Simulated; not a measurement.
# TlBr (Pm-3m) at temperature and pressure, part 3 of 3

Wanted: expansion, heat capacity and stiffness of TlBr along isobars.

DFT PBE, scalar-relativistic, plane waves, PAW.

So far. Step 2 (A first coarse run): The start is under 1.4 GPa at this level and looks like an insulator or semiconductor on this mesh. Step 4 (Tight relaxation): The residual pressure is -0.0017 GPa, small enough for phonons.

### 9. The quasi-harmonic study, pressure 10 GPa

The study relaxes the crystal at several strains, solves the phonons on some of them and minimises the free energy at each temperature (static energy, vibrations, the electrons in a metal, and PV under a set pressure); the q-mesh sets how far the force constants reach.

File input.yaml:

```yaml
crystal:
  lattice:
    - [3.7166581534, 0.0, 0.0]
    - [0.0, 3.7166581534, 0.0]
    - [0.0, 0.0, 3.7166581534]
  atoms:
    - { symbol: Tl, position: [0.0, 0.0, 0.0] }
    - { symbol: Br, position: [0.5, 0.5, 0.5] }
kpoints:
  mp_grid: { grid: [8, 8, 8] }
hamiltonian:
  xc: pbe
scf:
  occupations: { method: fixed }
output:
  eigenvalues: true
phonons:
  method: dfpt
  qmesh: [4, 4, 4]
  temperatures: { t_max: 500.0, t_step: 25 }
  thermal_expansion: { pressure: 10.0 }
```

Launch:

```
> dft run input.yaml --threads 4 --pin off --max-ram 8192MiB --backend cpu --events-out ev --progress --plain --runs-dir out
```

Numbers of over 12 decimals in the logs are rounded to 6 here.

Output:

```text
[...]
Crystal: 2 atoms, lattice volume = 51.340 Å³
Basis set: ecut = 487.2 eV, 1237 PW (Γ), exchange–correlation on 54×54×54 points (8 copies of the dense FFT grid, shifted against one another)
Bands: 14, of which v1, the nominal top of the filled ones, is band 10 counted from 1 (9 counted from 0)
Symmetry: 48 space group operations
[...]
k-points: 35 of 512
[...]
SCF iter   1: F=—  HF=-14228.646163 eV  |F-HF|=—  |Δ(HF+E_count)|=         —  Δρ=4.83e-4  dr2=4.63e-5  ethr=1.77e-3  ⟨swp⟩=4.9  Hψ=2375  notcnv=0  defer=63
[...]
SCF iter   7: F=-14228.645015 eV  HF=-14228.645015 eV  |F-HF|=3.64e-12  |Δ(HF+E_count)|=   6.17e-9  Δρ=2.31e-7  dr2=1.52e-11  ethr=1.00e-12  ⟨swp⟩=8.3  Hψ=3879  notcnv=0
SCF 1 converged in 7 iterations: F = -14228.645015 eV  dr2 = 1.52e-11
[...]
relax step   1: F+E_penalty+E_count = -14228.64501503 eV  Δ(F+E_penalty+E_count) = +0.000e0 eV  max|allowed force component| = 3.550e-30 eV/Å  Δτ_max = 0.0000 Å  (7 SCF iters, accepted)
SCF converged after 7 iterations
Free energy (F): -14228.645015 eV
[...]
Internal energy: -14228.645015 eV  (E = F + TS)
E sigma→0 (E₀):  -14228.645015 eV
Fermi energy:    8.361774 eV
[...]
--- Stress (GPa, compression-positive) ---
        9.958077      -0.000000       0.000000
       -0.000000       9.958077      -0.000000
        0.000000      -0.000000       9.958077
  P = ⅓ Tr σ = 9.9581 GPa (99.581 kbar)
--- Band table (eV; the first three rows and the last of 35) ---
  k-point 0: bands = [... 6 lower, 3.0962, 5.9615, 5.9615, 5.9615, 14.6093, 14.6093, 16.2546, 16.2546]
  k-point 1: bands = [... 6 lower, 2.7599, 6.0638, 6.0638, 6.1990, 14.1410, 14.6907, 15.8628, 15.8628]
  k-point 2: bands = [... 6 lower, 2.0728, 6.3262, 6.3262, 6.7809, 12.4533, 14.9176, 14.9845, 14.9845]
  k-point 34: bands = [... 6 lower, 5.2619, 5.2619, 5.2619, 5.5415, 9.4189, 9.4189, 9.4189, 22.3915]
── thermal expansion: 3 new cells, 3 in all ──
thermal expansion: relaxation of cell 2
thermal expansion: relaxation of cell 3
── thermal expansion: 2 new cells, 5 in all ──
thermal expansion: relaxation of cell 4
thermal expansion: lower-state search of cell 4
thermal expansion: phonons of cell 4
thermal expansion: relaxation of cell 5
thermal expansion: phonons of cell 5
── thermal expansion: 5 new cells, 10 in all ──
thermal expansion: relaxation of cell 6
thermal expansion: relaxation of cell 7
thermal expansion: relaxation of cell 8
thermal expansion: relaxation of cell 9
thermal expansion: relaxation of cell 10
thermal expansion: phonons of cell 6
thermal expansion: phonons of cell 7
--- Relaxed structure (1 steps of the walk, 1 accepted, 0 SCFs on fresh bases) ---
  F+E_penalty+E_count = -14228.64501503 eV   max|allowed force component| = 3.550e-30 eV/Å
  atoms:
    - { symbol: Tl, position: [0.0, 0.0, 0.0] }
    - { symbol: Br, position: [0.500000, 0.500000, 0.500000] }
--- Thermal expansion: 10 cells in 3 rounds, 10 GPa ---
  no lower state was reached at cell 4
  without vibrations: a 3.71585, b 3.71585, c 3.71585 Å, V 51.3067 Å³, B 64.03 GPa
  at 0 K: a 3.71921, b 3.71921, c 3.71921 Å, V 51.4462 Å³, B 63.60 GPa
  zero-point expansion: a +0.091, b +0.091, c +0.091, V +0.272 %
[...]
0.00    3.71921    3.71921    3.71921    51.4462 |    0.00    0.00    0.00    0.00 |   37.89 |     0.000     0.000 |    63.60    63.60
    50.00    3.72000    3.72000    3.72000    51.4790 |    9.53    9.53    9.53   28.58 |   42.99 |    32.499    32.419 |    63.29    63.45
   100.00    3.72222    3.72222    3.72222    51.5712 |   13.43   13.43   13.43   40.29 |   44.89 |    44.409    44.094 |    62.64    63.09
   150.00    3.72485    3.72485    3.72485    51.6804 |   14.61   14.61   14.61   43.82 |   45.87 |    47.721    47.166 |    61.96    62.69
   200.00    3.72763    3.72763    3.72763    51.7962 |   15.19   15.19   15.19   45.56 |   46.56 |    49.126    48.333 |    61.26    62.27
   250.00    3.73050    3.73050    3.73050    51.9159 |   15.57   15.57   15.57   46.72 |   47.14 |    49.923    48.890 |    60.56    61.84
   298.15    3.73332    3.73332    3.73332    52.0340 |   15.88   15.88   15.88   47.64 |       - |    50.456    49.187 |    59.87    61.42
   325.00    3.73492    3.73492    3.73492    52.1009 |   16.04   16.04   16.04   48.11 |   47.91 |    50.703    49.299 |    59.49    61.18
   375.00    3.73795    3.73795    3.73795    52.2275 |   16.31   16.31   16.31   48.94 |   48.39 |    51.107    49.447 |    58.76    60.74
   425.00    3.74102    3.74102    3.74102    52.3565 |   16.58   16.58   16.58   49.75 |   48.86 |    51.471    49.546 |    58.03    60.29
   475.00    3.74415    3.74415    3.74415    52.4880 |   16.85   16.85   16.85   50.56 |   49.33 |    51.815    49.616 |    57.30    59.84
   500.00    3.74573    3.74573    3.74573    52.5546 |   16.99   16.99   16.99   50.97 |   49.57 |    51.983    49.643 |    56.92    59.61
[...]
vibrations' free energy: its fit passes through its cells
  the electrons' free energy at temperature is not in it: every band gap is over 0.52 eV
  free energies summed between the sampled wave vectors
[...]
the FFT grids of the static calculations differ: 27 × 27 × 27, 30 × 30 × 30
  band gaps on the cells' k-points are 0.860 to 1.351 eV
```

It took 11 min on 4 threads of Arm Neoverse V2, shared host; peak memory 0.93 GiB; 43 min of CPU time.

Numbers from this step:

```yaml
pressure: 9.958 GPa
volume_expansion_coefficient_at_298_k: 47.64 1e-6/K
c_p_at_298_k: 25.23 J/mol-atom/K
entropy_at_298_k: 51.82 J/mol-atom/K
isothermal_bulk_modulus_at_298_k: 59.87 GPa
grueneisen_parameter_at_298_k: 1.817
volume_at_298_k: 26.02 Å³/atom
principal_linear_expansion_coefficients_at_298_k: 15.88, 15.88, 15.88 1e-6/K
```

Strained cells of the study; zero-point energy where phonons were solved; the pressures are stresses at a fixed cutoff and can carry an offset from the finite basis. Expansion cells, by row:

```
cell  |a| (Å)  |b| (Å)  |c| (Å)  V (Å³/atom)  E - E_lowest (meV/atom)  pressure, compression positive (GPa)  gap (eV)  zero-point energy (meV/atom)
   1    3.717    3.717    3.717        25.67                    67.26                                 9.948     1.057                             -
   2    3.746    3.746    3.746        26.29                    31.53                                 8.494     1.206                             -
   3    3.687    3.687    3.687        25.06                    107.9                                 11.55    0.9024                             -
   4    3.716    3.716    3.716        25.66                    67.95                                 9.976     1.054                         15.02
   5    3.735    3.735    3.735        26.05                    44.98                                 9.047     1.148                         14.61
   6    3.743    3.743    3.743        26.22                    35.38                                 8.653     1.189                         14.42
   7    3.756    3.756    3.756         26.5                    20.54                                 8.035     1.255                         14.13
   8    3.679    3.679    3.679         24.9                    119.8                                 12.01    0.8595                             -
   9    3.698    3.698    3.698        25.28                    92.86                                 10.96    0.9581                             -
  10    3.777    3.777    3.777        26.94                        0                                 7.158     1.351                             -
```

Quasi-harmonic; a, b, c are the run's own cell vectors. Expansion, by row:

```
T (K)  a (Å)  b (Å)  c (Å)  alpha (deg)  beta (deg)  gamma (deg)  cell volume (Å³/cell)  alpha_a (1e-6/K)  alpha_b (1e-6/K)  alpha_c (1e-6/K)  alpha_V (1e-6/K)  C_P (J/mol-atom/K)  C_V (J/mol-atom/K)  S (J/mol-atom/K)  B_T (GPa)  B_S (GPa)  Grueneisen  extrapolation  fit error (1e-6/K)
    0  3.719  3.719  3.719           90          90           90                  51.45                 0                 0                 0                 0                   0                   0                 0       63.6       63.6           -              0                   0
   25  3.719  3.719  3.719           90          90           90                  51.45               4.2               4.2               4.2             12.59               7.707               7.703             3.664      63.54      63.57       1.609              0                   0
   50   3.72   3.72   3.72           90          90           90                  51.48              9.53              9.53              9.53             28.58               16.25               16.21             11.94      63.29      63.45        1.73              0                   0
   75  3.721  3.721  3.721           90          90           90                  51.52             12.14             12.14             12.14             36.43               20.28               20.18              19.4      62.98      63.28       1.764              0                0.01
  100  3.722  3.722  3.722           90          90           90                  51.57             13.43             13.43             13.43             40.29                22.2               22.05             25.53      62.64      63.09       1.778              0                0.01
  125  3.724  3.724  3.724           90          90           90                  51.62             14.15             14.15             14.15             42.45               23.24               23.02             30.61       62.3      62.89       1.786              0                0.01
  150  3.725  3.725  3.725           90          90           90                  51.68             14.61             14.61             14.61             43.82               23.86               23.58              34.9      61.96      62.69       1.792              0                0.02
  175  3.726  3.726  3.726           90          90           90                  51.74             14.93             14.93             14.93              44.8               24.27               23.93             38.61      61.61      62.48       1.797              0                0.02
  200  3.728  3.728  3.728           90          90           90                   51.8             15.19             15.19             15.19             45.56               24.56               24.17             41.87      61.26      62.27       1.801              0                0.02
  225  3.729  3.729  3.729           90          90           90                  51.86             15.39             15.39             15.39             46.18               24.79               24.33             44.78      60.91      62.05       1.805              0                0.02
  250  3.731  3.731  3.731           90          90           90                  51.92             15.57             15.57             15.57             46.72               24.96               24.45              47.4      60.56      61.84       1.809              0                0.02
  275  3.732  3.732  3.732           90          90           90                  51.98             15.74             15.74             15.74             47.21               25.11               24.53             49.79       60.2      61.62       1.813              0                0.02
298.1  3.733  3.733  3.733           90          90           90                  52.03             15.88             15.88             15.88             47.64               25.23               24.59             51.82      59.87      61.42       1.817              0                0.02
  300  3.733  3.733  3.733           90          90           90                  52.04             15.89             15.89             15.89             47.67               25.24                24.6             51.98      59.85       61.4       1.817              0                0.02
  325  3.735  3.735  3.735           90          90           90                   52.1             16.04             16.04             16.04             48.11               25.35               24.65                54      59.49      61.18       1.821              0                0.02
  350  3.736  3.736  3.736           90          90           90                  52.16             16.18             16.18             16.18             48.53               25.46               24.69             55.88      59.13      60.96       1.825              0                0.02
  375  3.738  3.738  3.738           90          90           90                  52.23             16.31             16.31             16.31             48.94               25.55               24.72             57.65      58.76      60.74       1.829              0                0.01
  400  3.739  3.739  3.739           90          90           90                  52.29             16.45             16.45             16.45             49.35               25.65               24.75              59.3       58.4      60.51       1.833              0                0.01
  425  3.741  3.741  3.741           90          90           90                  52.36             16.58             16.58             16.58             49.75               25.74               24.77             60.85      58.03      60.29       1.837              0                0.01
  450  3.743  3.743  3.743           90          90           90                  52.42             16.72             16.72             16.72             50.16               25.82               24.79             62.33      57.67      60.06       1.841              0                0.02
  475  3.744  3.744  3.744           90          90           90                  52.49             16.85             16.85             16.85             50.56               25.91               24.81             63.73       57.3      59.84       1.846              0                0.03
  500  3.746  3.746  3.746           90          90           90                  52.55             16.99             16.99             16.99             50.97               25.99               24.82             65.06      56.92      59.61        1.85              0                0.04
```

Table of expansion coefficient by temperature; values in 1e-6/K:

```
temperature (K)  volume  principal 1
              0       0            0
             25    12.6          4.2
             50    28.6         9.53
             75    36.4         12.1
            100    40.3         13.4
            125    42.5         14.2
            150    43.8         14.6
            175    44.8         14.9
            200    45.6         15.2
            225    46.2         15.4
            250    46.7         15.6
            275    47.2         15.7
            298    47.6         15.9
            300    47.7         15.9
            325    48.1         16.0
            350    48.5         16.2
            375    48.9         16.3
            400    49.4         16.4
            425    49.8         16.6
            450    50.2         16.7
            475    50.6         16.9
            500    51.0         17.0
```

At 298 K the volume expansion is 47.6 × 10⁻⁶/K and B_T is 59.9 GPa.

### 10. What came out

```yaml
settings_of_these_figures: PBE, 487.2 eV, k 8×8×8, q 4×4×4, 2 GPa
free_energy: -14228.9782 eV
fermi_energy: 5.545 eV
gap_by_band_count: 1.778 eV
electrons: 20
symmetry_operations: 48
reached_outside_group: no
pressure: 2.001 GPa
gap_on_the_k_mesh: 1.778 eV
mean_electrostatic_potential: 3.207 eV
energy_per_atom: -7114.4891 eV
volume_per_atom: 30.65 Å³
metallic_on_mesh: no
direct_gap_on_mesh: 1.778 eV
vbm_k: 0, 0, -0.5
cbm_k: 0, 0, -0.5
```

What this shows: At some temperatures (first at 175 K) the program's own estimate of the fit error is large against the linear coefficients, so those rows are unreliable. Above 275 K the study finds no volume of rest, and gives nothing there: the quasi-harmonic free energy has lost its minimum, and the figures just below are already near that breakdown.

[Logs are printed without paths, hosts, clocks, repeated set-up lines and the standing remarks that a program may print on its own settings, such as how far it seeks lower states.]

[Hosts, paths, dates, database ids (printed as entryN), source tags and the programs' standing remarks are cut or masked in the printed files.]

[A step with changed settings may run another functional than the one named; its input shows which.]
